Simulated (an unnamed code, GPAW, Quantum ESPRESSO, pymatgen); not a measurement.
**Which functional reproduces the cell of V3Si?**

The experiment: a structure determination of V3Si (Physica Status Solidi, Sectio A: Applied Research 44 499 1977; from the Crystallography Open Database) gives coordinates of symmetry Pm-3n and, in the standard setting, a = 4.7249 Å; the temperature isn't stated. Of 3 other database entries left by a screen for date, conditions and known doubts (one for each paper, copies merged, outliers from papers on other subjects dropped), 3 agree within 0.3 % on the edges; their volumes differ by -0.2 to +0.8 %. An edge of 4.7243 Å at 300 K is reported in arxiv:2309.11055. The runs start from another database entry of the same phase, one of these (a = 4.7320 Å). The calculations give a static lattice, without the thermal and zero-point expansion that the measured cell holds, so a cell somewhat smaller than measured can be the better one. How near does each level of theory come, and at what cost?

Calculated with the unnamed code; plane-wave DFT, scalar-relativistic, without spin-orbit coupling; levels PBE, LDA, PBEsol, RPBE, PBE-D3(BJ) and PBE-D4, program as each step says.

## Step 1: Set-up

Symmetry: Pm-3n, No. 223, cubic system. The conventional cell has a = 4.732 Å, b = 4.732 Å, c = 4.732 Å, α = 90.00°, β = 90.00°, γ = 90.00°. Nearest to V lie 2 V at 2.37 Å and 4 Si at 2.65 Å. Nearest to Si lie 12 V at 2.65 Å. Farther neighbours are not listed.

## Step 2: PBE, the base run

PBE is the base level; it sets the cell against which the other runs are read. The cutoff is 420 eV.

Contents of input.yaml:

```yaml
crystal:
  lattice:
    - [4.732, 0.0, 0.0]
    - [0.0, 4.732, 0.0]
    - [0.0, 0.0, 4.732]
  atoms:
    - { symbol: V, position: [0.25, 0.0, 0.5], spin: 2.0 }
    - { symbol: V, position: [0.5, 0.75, 0.0], spin: 2.0 }
    - { symbol: V, position: [0.75, 0.0, 0.5], spin: 2.0 }
    - { symbol: V, position: [0.5, 0.25, 0.0], spin: 2.0 }
    - { symbol: V, position: [0.0, 0.5, 0.75], spin: 2.0 }
    - { symbol: V, position: [0.0, 0.5, 0.25], spin: 2.0 }
    - { symbol: Si, position: [0.0, 0.0, 0.0] }
    - { symbol: Si, position: [0.5, 0.5, 0.5] }
magnetization:
  spin_polarized: true
kpoints:
  mp_grid: { grid: [7, 7, 7] }
scf:
  occupations: { method: fermi_dirac, width: 0.05 }
hamiltonian:
  xc: pbe
  pseudopotentials: { kind: paw, paw: { folder: soft_1 } }
relax:
  f_tol: 0.01
  max_steps: 60
  cell: { stress_tol: 0.02 }
output:
  forces: true
  stress: true
  write_density: true
  write_potential: true
  elf: true
  volumetric_format: npy
```

On the command line:

```console
$ dft run input.yaml --threads 4 --pin off --max-ram 16384MiB --backend cpu --events-out ev --progress --plain --runs-dir out
```

Numbers of over 12 decimals in the logs are rounded to 6 here.

What it wrote:

```text
Engine: dft, aarch64-unknown-linux-gnu
Pseudopotentials: kind: paw
Pseudopotential: V, paw, valence charge 13, recommended cutoff 420 eV (normal), soft_1/V.paw
Pseudopotential: Si, paw, valence charge 4, recommended cutoff 420 eV (normal), soft_1/Si.paw
Functional definition: PBE
  parameter kappa = 0.804
  parameter beta = 0.066725
  exchange = pbe_x(kappa = kappa, mu = beta*pi^2/3)
  correlation = pbe_c(beta = beta)
Crystal: 8 atoms, lattice volume = 105.958 Å³
Basis set: ecut = 420 eV, 2103 PW (Γ), exchange–correlation on 64×64×64 points (8 copies of the dense FFT grid, shifted against one another)
Bands: 59, of which v1, the nominal top of the filled ones, is band 43 counted from 1 (42 counted from 0)
Symmetry: 48 space group operations
Space group: Pm-3n (ITA 223), of the structure as read, at distance tolerance 4.7e-5 Å
Magnetic group: BNS 223.104 (UNI 1606), of the structure as read, at distance tolerance 4.7e-5 Å
k-points: 20 of 343
Non-local potential: V, projectors of the file, l = 0: 3, l = 1: 2, l = 2: 3, l = 3: 1
Non-local potential: Si, projectors of the file, l = 0: 2, l = 1: 2, l = 2: 1
PAW form: soft (Blöchl's): semilocal exchange-correlation on the pseudo side does not see the compensation charge
PAW one-centre angular grid: V, 590 points (default); XC on 64 Gauss nodes
PAW one-centre angular grid: Si, 110 points (default); XC on 64 Gauss nodes
Initial density: superposition of atomic densities (chi_scale 0.1, normalization cell)
Starting moments: Σ|m| = 12 μB on 6 of 8 sites
Initial wavefunctions: pseudopotential atomic-orbital guess
Functional: x = pbe(κ = 0.804, μ = 0.219515), c = pbe(β = 0.066725)
SCF iter   1: F=—  HF=-18745.374677 eV  |F-HF|=—  |Δ(HF+E_count)|=         —  Δρ=8.80e-2 (↑8.80e-2 ↓4.16e-2)  dr2=3.83e0  dr2_m=3.66e0  M=6.565 μB ∫|m|=6.785 μB  β_m=0.30  ethr=3.10e-3  ⟨swp⟩=6.1  Hψ=7984  notcnv=0
Mixer restart at iter 1: flushing history
preconditioner: auto → Kerker (q_TF=auto, 2.635 Å⁻¹)  [metal: Δε(μ)=0.008 eV  Ē_g=5.831 eV  σ=0.050 eV  W_gap=0.04  n_scr=26 (ndim 8)  ℏωp=22.2 eV  f_vac=0.000  D(μ)=6.98/eV (n_scr^D=80)]
spin=Collinear: Kerker preconditioning applied to the charge; magnetization (m = ρ↑ − ρ↓) channel mixes plain (no charge-response kernel on spin).
SCF iter   2: F=—  HF=-18744.793423 eV  |F-HF|=—  |Δ(HF+E_count)|=   5.81e-1  Δρ=5.94e-2 (↑5.94e-2 ↓4.06e-2)  dr2=1.19e0  dr2_m=2.20e0  M=6.014 μB ∫|m|=6.239 μB  β_m=0.63  ethr=3.10e-3  ⟨swp⟩=2.0  Hψ=3521  notcnv=0  defer=178
SCF iter   3: F=—  HF=-18748.834800 eV  |F-HF|=—  |Δ(HF+E_count)|=    4.04e0  Δρ=2.43e-2 (↑2.43e-2 ↓2.31e-2)  dr2=1.24e-1  dr2_m=5.21e-1  M=3.907 μB ∫|m|=4.104 μB  β_m=0.82  ethr=1.38e-3  ⟨swp⟩=2.2  Hψ=3684  notcnv=0  defer=178
SCF iter   4: F=—  HF=-18749.662318 eV  |F-HF|=—  |Δ(HF+E_count)|=         —  Δρ=9.10e-3 (↑9.10e-3 ↓7.49e-3)  dr2=2.19e-2  dr2_m=5.91e-2  M=1.417 μB ∫|m|=1.508 μB  β_m=0.82  ethr=1.44e-4  ⟨swp⟩=3.2  Hψ=4859  notcnv=0  defer=165
Mixer restart at iter 4: flushing history
SCF iter   5: F=—  HF=-18749.829513 eV  |F-HF|=—  |Δ(HF+E_count)|=   1.67e-1  Δρ=6.14e-3 (↑6.14e-3 ↓4.02e-3)  dr2=1.15e-2  dr2_m=2.37e-2  M=1.074 μB ∫|m|=1.128 μB  β_m=0.80  ethr=2.55e-5  ⟨swp⟩=2.4  Hψ=4108  notcnv=0  defer=243
SCF iter   6: F=—  HF=-18749.842447 eV  |F-HF|=—  |Δ(HF+E_count)|=   1.29e-2  Δρ=2.72e-3 (↑1.05e-3 ↓2.72e-3)  dr2=4.37e-3  dr2_m=2.76e-3  M=0.592 μB ∫|m|=0.607 μB  β_m=0.94  ethr=1.34e-5  ⟨swp⟩=2.0  Hψ=4167  notcnv=0  defer=243
SCF iter   7: F=—  HF=-18749.849212 eV  |F-HF|=—  |Δ(HF+E_count)|=   6.76e-3  Δρ=1.05e-3 (↑1.05e-3 ↓1.02e-3)  dr2=1.79e-4  dr2_m=9.91e-4  M=0.430 μB ∫|m|=0.438 μB  β_m=0.97  ethr=5.08e-6  ⟨swp⟩=2.0  Hψ=4358  notcnv=0  defer=237
SCF iter   8: F=—  HF=-18749.849900 eV  |F-HF|=—  |Δ(HF+E_count)|=   6.88e-4  Δρ=1.06e-3 (↑4.05e-4 ↓1.06e-3)  dr2=1.82e-3  dr2_m=2.26e-4  M=0.265 μB ∫|m|=0.269 μB  β_m=0.97  ethr=2.08e-7  ⟨swp⟩=2.5  Hψ=4337  notcnv=0  defer=236
SCF iter   9: F=—  HF=-18749.849968 eV  |F-HF|=—  |Δ(HF+E_count)|=   6.82e-5  Δρ=2.69e-4 (↑2.69e-4 ↓1.86e-4)  dr2=1.82e-5  dr2_m=4.59e-5  M=0.133 μB ∫|m|=0.134 μB  β_m=0.98  ethr=2.08e-7  ⟨swp⟩=2.5  Hψ=4200  notcnv=0  defer=237
SCF iter  10: F=—  HF=-18749.850032 eV  |F-HF|=—  |Δ(HF+E_count)|=   6.35e-5  Δρ=6.35e-5 (↑6.35e-5 ↓5.93e-5)  dr2=6.72e-7  dr2_m=3.47e-6  M=0.035 μB ∫|m|=0.036 μB  β_m=0.99  ethr=2.11e-8  ⟨swp⟩=2.0  Hψ=4138  notcnv=0  defer=237
SCF iter  11: F=—  HF=-18749.850036 eV  |F-HF|=—  |Δ(HF+E_count)|=   4.79e-6  Δρ=2.10e-5 (↑1.66e-5 ↓2.10e-5)  dr2=5.51e-8  dr2_m=3.28e-7  M=0.011 μB ∫|m|=0.011 μB  β_m=1.00  ethr=7.81e-10  ⟨swp⟩=2.5  Hψ=4224  notcnv=0  defer=237
SCF iter  12: F=—  HF=-18749.850037 eV  |F-HF|=—  |Δ(HF+E_count)|=   4.16e-7  Δρ=1.57e-6 (↑1.21e-6 ↓1.57e-6)  dr2=1.40e-9  dr2_m=1.01e-9  M=0.001 μB ∫|m|=0.001 μB  β_m=1.00  ethr=6.40e-11  ⟨swp⟩=3.0  Hψ=4633  notcnv=0  defer=237
SCF iter  13: F=—  HF=-18749.850037 eV  |F-HF|=—  |Δ(HF+E_count)|=   5.47e-9  Δρ=1.72e-7 (↑1.72e-7 ↓1.52e-7)  dr2=4.48e-11  dr2_m=3.12e-12  M=-0.000 μB ∫|m|=0.000 μB  β_m=1.00  ethr=1.62e-12  ⟨swp⟩=2.0  Hψ=4138  notcnv=0  defer=237
SCF iter  14: F=-18749.850037 eV  HF=-18749.850037 eV  |F-HF|=7.28e-12  |Δ(HF+E_count)|=  7.28e-12  Δρ=4.30e-8 (↑2.81e-8 ↓4.30e-8)  dr2=3.45e-12  dr2_m=4.47e-13  M=-0.000 μB ∫|m|=0.000 μB  ethr=1.00e-12  ⟨swp⟩=3.3  Hψ=8408  notcnv=0
WARN: the starting moments were not kept: the SCF closed with an absolute magnetisation of 2.6e-5 μB, where they sum to 12 μB in size (6 sites). That is at most 0.1 of that sum. Measured as dr2_m measures the in/out step, that magnetisation stands 5.6e-11 eV from none, at or under the dr2_threshold of 1.0e-7 eV: it is no larger than a step whose dr2_m would equal this threshold. The system may hold no moment; this SC [...]
SCF 1 converged in 14 iterations: F = -18749.850037 eV  dr2 = 3.45e-12
  greatest PAW one-centre occupation: 1.000 electrons in one spin orbital (limit 2), on the V atom at site 3 (counted from 0), in its partial waves of l = 0
relax step   1: F+E_penalty+E_count = -18749.85003675 eV  Δ(F+E_penalty+E_count) = +0.000e0 eV  max|allowed force component| = 2.111e-17 eV/Å  Δτ_max = 0.0000 Å  P = -3.566 GPa  Ω = 105.958 Å³  (14 SCF iters, accepted)
[...]
relax step   2: F+E_penalty+E_count = -18749.87534922 eV  Δ(F+E_penalty+E_count) = -2.531e-2 eV  max|allowed force component| = 5.349e-17 eV/Å  Δτ_max = 0.0000 Å  P = +0.186 GPa  Ω = 103.833 Å³  energy of the carried Pulay correction = +2.468e-3 eV  (9 SCF iters, dr2 threshold 8.00e-7 eV, accepted)
[...]
relax step   3: F+E_penalty+E_count = -18749.87528619 eV  Δ(F+E_penalty+E_count) = +6.303e-5 eV  max|allowed force component| = 5.349e-17 eV/Å  Δτ_max = 0.0000 Å  P = -0.006 GPa  Ω = 103.936 Å³  energy of the carried Pulay correction = +2.347e-3 eV  (8 SCF iters, dr2 threshold 8.67e-8 eV, accepted)
[...]
relax step   4: F+E_penalty+E_count = -18749.87292304 eV  Δ(F+E_penalty+E_count) = +2.363e-3 eV  max|allowed force component| = 4.149e-17 eV/Å  Δτ_max = 0.0000 Å  P = -0.005 GPa  Ω = 103.936 Å³  stress off target by 4.77e-3 GPa  SCF on the basis re-selected at this cell (its energy is not comparable with the rows above)  (9 SCF iters)
basis re-selected at this cell: Δ(F+E_penalty+E_count) = +2.363e-3 eV, ΔP = +0.001 GPa vs the last step (what re-selecting the basis moved, of the pressure what is left beyond the Pulay correction that the steps carried, after the strain that the cell walked since its last selection, with what the two solves' SCF thresholds leave and, on support functions, any second-order correction that the steps lacked; it is no m [...]
SCF converged after 9 iterations
Magnetization: -0.0000 μB (43.0000 up, 43.0000 down)
Absolute magnetization: 0.0000 μB (∫|ρ↑−ρ↓|, with the PAW one-centre terms)
Spin contamination: 0.0000 ħ² per cell (⟨S²⟩ above its minimum at these occupations)
Per-site moments (μB) at R_I (Å): [(-1.1699701531804772e-6, 0.969728), (-1.1699701530427653e-6, 0.969728), (-1.1699701531453969e-6, 0.969728), (-1.1699701528923979e-6, 0.969728), (-1.1699701531601384e-6, 0.969728), (-1.1699701532400829e-6, 0.969728), (2.574771616560127e-8, 1.084189), (2.5747716280806254e-8, 1.084189)]
Free energy (F): -18749.872923 eV
Harris-Foulkes:  -18749.872923 eV  (|F-HF|=7.28e-12)
Internal energy: -18749.759938 eV  (E = F + TS)
E sigma→0 (E₀):  -18749.816430 eV
Entropy (-TS):   -0.112985 eV (-14.123 meV/atom)
Fermi energy:    15.804617 eV
--- Per-component energies (eV) ---
  E_band       = -852.277867
  E_kinetic    = 1867.041810
  E_local      = -6722.913640  (includes V_loc(G=0)·N_el)
  E_nonlocal   = 536.552771
  E_hartree    = 2863.115863
  E_xc         = -808.835858
  E_vxc        = -976.553441  (∫ρ·V_xc dr)
  E_paw        = -7779.435631  (= ΣΔE_a)
  E_vpaw       = -1282.642248  (= ΣTr[D̂ρ^β])
  E_aug_tail   = 0.005138  (compensation charges beyond the density's cutoff)
  E_ewald      = -8705.290392
  E_smearing   = -0.112985  (= −TS)
  E_closure    = -0.000000  (closes the sum)
  Σ components = -18749.872923   (vs F -18749.872923, Δ=0.00e0)
--- Forces (eV/Å), atoms counted from 1 ---
  atom   1  V     -0.00000000     0.00000000    -0.00000000
  atom   2  V      0.00000000    -0.00000000    -0.00000000
  atom   3  V      0.00000000    -0.00000000     0.00000000
  atom   4  V     -0.00000000     0.00000000     0.00000000
  atom   5  V      0.00000000    -0.00000000    -0.00000000
  atom   6  V     -0.00000000     0.00000000     0.00000000
  atom   7  Si     0.00000000     0.00000000     0.00000000
  atom   8  Si    -0.00000000     0.00000000     0.00000000
  max |Σ_I F_I| component: 1.50e-17 eV/Å
--- Stress (GPa, compression-positive) ---
       -0.004773      -0.000000      -0.000000
       -0.000000      -0.004773       0.000000
        0.000000       0.000000      -0.004773
  P = ⅓ Tr σ = -0.0048 GPa (-0.048 kbar)
--- Band table (eV; the first three rows and the last of 40) ---
  k-point 0 ↑: bands = [... 39 lower, 15.2083, 15.2083, 15.2083, 15.7904, 15.7904, 17.8150, 17.8150, 17.8150, ... 12 higher]
  k-point 1 ↑: bands = [... 39 lower, 15.2091, 15.2358, 15.2358, 15.8144, 15.8465, 17.5815, 17.7477, 17.7477, ... 12 higher]
  k-point 2 ↑: bands = [... 39 lower, 15.2003, 15.2089, 15.2089, 15.7983, 15.8501, 16.9607, 17.6392, 17.6392, ... 12 higher]
  k-point 19 ↓: bands = [... 39 lower, 15.6024, 15.7233, 15.7953, 15.7953, 15.8751, 15.8751, 15.8819, 16.1506, ... 12 higher]
--- Relaxed structure (3 steps of the walk, 3 accepted, 1 SCFs on fresh bases) ---
  F+E_penalty+E_count = -18749.87292304 eV   max|allowed force component| = 4.149e-17 eV/Å   (the final SCF, on the basis selected at the relaxed cell)
  cell:  # Å, volume = 103.9364 Å³
    - [4.701711, 0, 0.0]
    - [0, 4.701711, 0]
    - [0.0, 0, 4.701711]
  atoms:
    - { symbol: V, position: [0.25, 0, 0.5] }
    - { symbol: V, position: [0.5, 0.750000, 0] }
    - { symbol: V, position: [0.750000, 0, 0.5] }
    - { symbol: V, position: [0.5, 0.25, 0] }
    - { symbol: V, position: [0, 0.5, 0.750000] }
    - { symbol: V, position: [0, 0.5, 0.25] }
    - { symbol: Si, position: [0, 0, 0] }
    - { symbol: Si, position: [0.5, 0.5, 0.5] }
```

The job ended after 24 s (4 threads of Arm Neoverse V1, shared host; peak memory 0.59 GiB; 89 s of CPU time).

Step by step:

| step | energy less that of the first step (eV) | largest force component (eV/Å) | pressure (GPa) | volume (Å³) |
| --- | --- | --- | --- | --- |
| 1 | 0.0000 | 0.0000 | -3.57 | 105.96 |
| 2 | -0.0253 | 0.0000 | 0.19 | 103.83 |
| 3 | -0.0252 | 0.0000 | -0.01 | 103.94 |
| 4* | -0.0229 | 0.0000 | 0.00 | 103.94 |

Relaxation steps marked * repeat the geometry before them on a plane-wave basis chosen anew for their cell, so energy and pressure can jump there.

Forces are held to the 48 operations that the run works with; a distortion that breaks them can't arise in this run.

| conventional cell, symmetrised | before | after | change |
| --- | --- | --- | --- |
| a (Å) | 4.732 | 4.702 | -0.6 % |
| b (Å) | 4.732 | 4.702 | -0.6 % |
| c (Å) | 4.732 | 4.702 | -0.6 % |
| volume (Å³/atom) | 13.24 | 12.99 | -1.9 % |

Final coordinates:

```
V Si
1.0
     4.70171    0.00000    0.00000
     0.00000    4.70171    0.00000
     0.00000    0.00000    4.70171
V Si
6 2
Direct
  0.25000 0.00000 0.50000
  0.50000 0.75000 0.00000
  0.75000 0.00000 0.50000
  0.50000 0.25000 0.00000
  0.00000 0.50000 0.75000
  0.00000 0.50000 0.25000
  0.00000 0.00000 0.00000
  0.50000 0.50000 0.50000
```

Conventional cell: a = 4.7017 Å (-0.49 %); volume 12.992 Å³ an atom; the starting moments died out.

PBE: volume error -1.5 %.

Electrostatic potential energy in the ac plane at fractional y = 0.000, with atoms of V and Si within 0.2 Å of it. With pseudopotentials it is smooth inside the atoms' cores, unlike the true potential.

Ten even steps from '_' (-24 eV) to '@' (17 eV), each cell a mean:
```
==..==%%@@@@%%%%%%@@@@##::::
::--##@@@@@@@@@@@@@@@@%%++::
**##%%@@@@@@@@@@@@@@@@@@%%##
@@@@%%%%%%@@@@@@@@@@%%%%%%@@
@@##==::--**%%@@%%==::--**%%
%%==______::##%%==______::**
##--________++##--________++
%%--______..**%%--______..**
%%**::__..==%%@@**::__..==%%
@@%%##****%%@@@@@@##****%%@@
%%%%@@@@@@@@@@@@@@@@@@@@@@%%
--++%%@@@@@@@@@@@@@@@@@@##==
::..++@@@@@@%%%%@@@@@@%%--..
##::--%%@@@@%%%%%%@@@@**::==
```
Columns run along a (4.7 Å; values clipped at the 3rd and 97th percentile), rows up along c (4.7 Å). Atoms in or near the plane, at fractional coordinates: V at (0.25, 0.50), V at (0.75, 0.50), Si at (0.00, 0.00).

Valence density in the ac plane at fractional y = 0.000, with atoms of V and Si within 0.2 Å of it. It is the smooth field of the valence electrons, not physical close to the nuclei.

Values in e/Å³, 14 rows by 14 columns, each cell a mean:
```
 0  0  0  0  0  0  0  0  0  0  0  0  0  0
 0  0  0  0  0  0  0  0  0  0  0  0  0  0
 0  0  0  0  0  0  0  0  0  0  0  0  0  0
 0  0  0  0  0  0  0  0  0  0  0  0  0  0
 0  0  1  2  1  1  0  0  0  1  2  1  1  0
 0  1  4  8  6  2  1  0  1  4  8  6  2  1
 0  2  7 15 12  4  1  0  2  7 15 12  4  1
 0  1  5 11  9  3  1  0  1  5 11  9  3  1
 0  1  2  4  3  1  0  0  1  2  4  3  1  0
 0  0  0  1  1  0  0  0  0  0  1  1  0  0
 0  0  0  0  0  0  0  0  0  0  0  0  0  0
 0  0  0  0  0  0  0  0  0  0  0  0  0  0
 0  0  0  0  0  0  0  0  0  0  0  0  0  0
 0  0  0  0  0  0  0  0  0  0  0  0  0  0
```
Columns run along a (4.7 Å), rows up along c (4.7 Å). Atoms in or near the plane, at fractional coordinates: V at (0.25, 0.50), V at (0.75, 0.50), Si at (0.00, 0.00).

## Step 3: LDA

The local density approximation comes next; it usually gives cells that are too small.

Edit input.yaml of step 2 so:

```diff
@@ -21,4 +21,4 @@
 hamiltonian:
-  xc: pbe
-  pseudopotentials: { kind: paw, paw: { folder: soft_1 } }
+  xc: lda
+  pseudopotentials: { kind: paw, paw: { folder: soft_1 }, xc_functional: pbe }
 relax:
@@ -30,5 +30 @@
   stress: true
-  write_density: true
-  write_potential: true
-  elf: true
-  volumetric_format: npy
```

What it wrote:

```text
[...]
Crystal: 8 atoms, lattice volume = 105.958 Å³
Basis set: ecut = 420 eV, 2103 PW (Γ)
Bands: 59, of which v1, the nominal top of the filled ones, is band 43 counted from 1 (42 counted from 0)
Symmetry: 48 space group operations
[...]
k-points: 20 of 343
[...]
Starting moments: Σ|m| = 12 μB on 6 of 8 sites
[...]
- [4.607200, 0, 0]
    - [0, 4.607200, 0.0]
    - [0, 0, 4.607200]
  atoms:
    - { symbol: V, position: [0.25, 0, 0.5] }
    - { symbol: V, position: [0.5, 0.750000, 0] }
    - { symbol: V, position: [0.750000, 0, 0.5] }
    - { symbol: V, position: [0.5, 0.25, 0] }
    - { symbol: V, position: [0, 0.5, 0.750000] }
    - { symbol: V, position: [0, 0.5, 0.25] }
    - { symbol: Si, position: [0, 0, 0] }
    - { symbol: Si, position: [0.5, 0.5, 0.5] }
[key lines of the parts left out:]
SCF converged after 4 iterations
Magnetization: -0.0000 μB (43.0000 up, 43.0000 down)
Free energy (F): -18384.222560 eV
Fermi energy:    16.605885 eV
P = ⅓ Tr σ = -0.0000 GPa (-0.000 kbar)
```

Elapsed: 28 s, on 4 threads; peak memory 0.56 GiB; 1.8 min of CPU time.

The PAW files were generated with PBE; the program regenerates their frozen core and local potential for this functional.

Conventional cell: a = 4.6072 Å (-2.49 %); volume 12.224 Å³ an atom; the starting moments died out.

LDA: volume error -7.3 %, against -1.5 % for PBE; the edges move by 2.01 % at most.

## Step 4: PBEsol

PBEsol was built with lattice constants of solids in mind.

Edit input.yaml of step 3 so:

```diff
@@ -21,3 +21,3 @@
 hamiltonian:
-  xc: lda
+  xc: pbesol
   pseudopotentials: { kind: paw, paw: { folder: soft_1 }, xc_functional: pbe }
```

What it wrote:

```text
[...]
Crystal: 8 atoms, lattice volume = 105.958 Å³
Basis set: ecut = 420 eV, 2103 PW (Γ), exchange–correlation on 64×64×64 points (8 copies of the dense FFT grid, shifted against one another)
Bands: 59, of which v1, the nominal top of the filled ones, is band 43 counted from 1 (42 counted from 0)
Symmetry: 48 space group operations
[...]
- [0, 0, 4.650267]
  atoms:
    - { symbol: V, position: [0.250000, 0, 0.500000] }
    - { symbol: V, position: [0.500000, 0.75, 0] }
    - { symbol: V, position: [0.75, 0, 0.500000] }
    - { symbol: V, position: [0.500000, 0.250000, 0] }
    - { symbol: V, position: [0, 0.500000, 0.75] }
    - { symbol: V, position: [0, 0.500000, 0.250000] }
    - { symbol: Si, position: [0, 0, 0] }
    - { symbol: Si, position: [0.500000, 0.500000, 0.500000] }
[key lines of the parts left out:]
SCF converged after 9 iterations
Magnetization: 0.0000 μB (43.0000 up, 43.0000 down)
Free energy (F): -18558.902388 eV
Fermi energy:    16.275866 eV
P = ⅓ Tr σ = -0.0082 GPa (-0.082 kbar)
```

Wall time 25 s (4 threads); peak memory 0.58 GiB; 92 s of CPU time.

Conventional cell: a = 4.6503 Å (-1.58 %); volume 12.570 Å³ an atom; the starting moments died out.

PBEsol: volume error -4.7 %, against -1.5 % for PBE; the edges move by 1.09 % at most.

(Continued in part 2 of 2.)

[Logs are printed without paths, hosts, clocks, repeated set-up lines and the standing remarks that a program may print on its own settings, such as how far it seeks lower states.]

[Hosts, paths, dates, database ids (printed as entryN), source tags and the programs' standing remarks are cut or masked in the printed files.]

[Quantum ESPRESSO's closing line is left out.]

[This study's Quantum ESPRESSO runs used version 7.5.]
